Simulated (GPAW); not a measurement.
The B K edge of atom 1 in LiB (P6_3/mmc), with 2 B at 1.55 Å (linear, site symmetry -6m2), was computed in 3 ways: excited-electron core hole (neutral cell), full core hole (charged cell) and no core hole. Program and functional: GPAW, LDA, Gaussian full width 0.9 eV up to 4 eV, rising linearly to 3.5 eV at 25 eV; cells of 4 and 12 atoms (the run without a hole in the smaller).

Each run is counted from its own lowest empty level or Fermi level and scaled to a mean of 1 over its first 20 eV.

```csv
E (eV),run 1,run 2,run 3
-2.0,0.00,0.00,0.00
-1.5,0.00,0.00,0.00
-1.0,0.01,0.00,0.00
-0.5,0.18,0.08,0.07
0.0,0.71,0.44,0.35
0.5,0.84,0.73,0.66
1.0,0.72,0.60,0.84
1.5,0.86,0.55,0.82
2.0,0.86,0.65,0.71
2.5,0.72,0.54,0.70
3.0,0.66,0.47,0.92
3.5,0.87,0.63,1.33
4.0,1.26,0.82,1.85
4.5,1.72,1.01,1.95
5.0,1.97,1.19,1.61
5.5,1.73,1.32,1.39
6.0,1.46,1.37,1.32
6.5,1.37,1.38,1.33
7.0,1.37,1.37,1.56
7.5,1.54,1.43,1.76
8.0,1.71,1.73,1.59
8.5,1.58,1.96,1.15
9.0,1.19,1.80,0.79
9.5,0.83,1.35,0.65
10.0,0.66,0.99,0.70
10.5,0.67,0.90,0.83
11.0,0.78,1.01,0.95
11.5,0.92,1.20,1.00
12.0,0.99,1.32,0.95
12.5,0.97,1.31,0.88
13.0,0.91,1.22,0.78
13.5,0.82,1.10,0.67
14.0,0.71,0.95,0.56
14.5,0.60,0.79,0.50
15.0,0.52,0.65,0.48
15.5,0.49,0.57,0.52
16.0,0.51,0.55,0.59
16.5,0.57,0.57,0.69
17.0,0.67,0.62,0.81
17.5,0.79,0.70,0.93
18.0,0.91,0.80,1.03
18.5,1.01,0.90,1.10
19.0,1.09,0.99,1.14
19.5,1.14,1.07,1.15
20.0,1.16,1.13,1.13
20.5,1.15,1.18,1.10
21.0,1.11,1.20,1.04
21.5,1.06,1.20,0.97
22.0,1.00,1.17,0.91
22.5,0.94,1.11,0.87
23.0,0.89,1.03,0.85
23.5,0.87,0.96,0.86
24.0,0.87,0.92,0.88
24.5,0.88,0.91,0.89
25.0,0.89,0.94,0.89
25.5,0.90,1.01,0.88
26.0,0.88,1.08,0.84
26.5,0.85,1.16,0.80
27.0,0.81,1.22,0.76
27.5,0.77,1.27,0.72
28.0,0.72,1.29,0.68
28.5,0.67,1.28,0.63
29.0,0.62,1.24,0.58
29.5,0.56,1.16,0.53
30.0,0.52,1.05,0.49
30.5,0.48,0.93,0.46
```

Q: Which run is which?

Run 1: full core hole (charged cell) (area from −2 to 6 eV 6.9, main maxima 0.3 eV (0.87), 5.0 eV (1.97), 8.1 eV (1.71), 12.1 eV (0.99) and 20.0 eV (1.16)). Run 2: no core hole (area from −2 to 6 eV 4.9, main maxima 0.5 eV (0.73), 8.6 eV (1.96), 12.2 eV (1.33) and 21.2 eV (1.20)). Run 3: excited-electron core hole (neutral cell) (area from −2 to 6 eV 6.9, main maxima 1.2 eV (0.86), 4.3 eV (1.99), 7.5 eV (1.76), 11.5 eV (1.00) and 19.4 eV (1.15)). With each curve scaled to its own mean, the area from −2 to 6 eV with the hole is 6.9 against 4.9, and the centre of weight from −1 to 20 eV moves by -0.7 eV: the hole pulls the absorber's empty states down.

Wall times in the study that this comes from, which may hold more runs than are used here (GPAW, LDA, LiB, cutoff 500 eV), all on 4 MPI ranks of AMD EPYC 7R13 (Zen 3), shared host:

| run | atoms | k-mesh | spectrum's k-mesh | empty bands | core hole | wall time |
| --- | --- | --- | --- | --- | --- | --- |
| SCF | 4 | 7×7×8 | – | – | – | 9.2 s |
| core-level spectrum | 4 | 10×10×11 | 9×9×10 | 29 | – | 2.8 min |
| core-level spectrum | 12 | 5×5×5 | 6×6×6 | 80 | XCH | 91 s |
| core-level spectrum | 12 | 5×5×5 | 6×6×6 | 80 | FCH | 91 s |

[Banner, clock and machine lines of the logs are left out without a mark of their own.]

[Logs are printed without paths, hosts, clocks, repeated set-up lines and the standing remarks that a program may print on its own settings, such as how far it seeks lower states.]

[Hosts, paths, dates, database ids (printed as entryN), source tags and the programs' standing remarks are cut or masked in the printed files.]

[Lists of maxima count a maximum above −3 eV only where it reaches 4 % of the highest in the window and stands out from its surroundings by 2 % of it (1.5 % where it reaches 55 %); shoulders and weaker maxima are passed over, and of the rest the first, up to two pre-edge ones and the few strongest are named.]
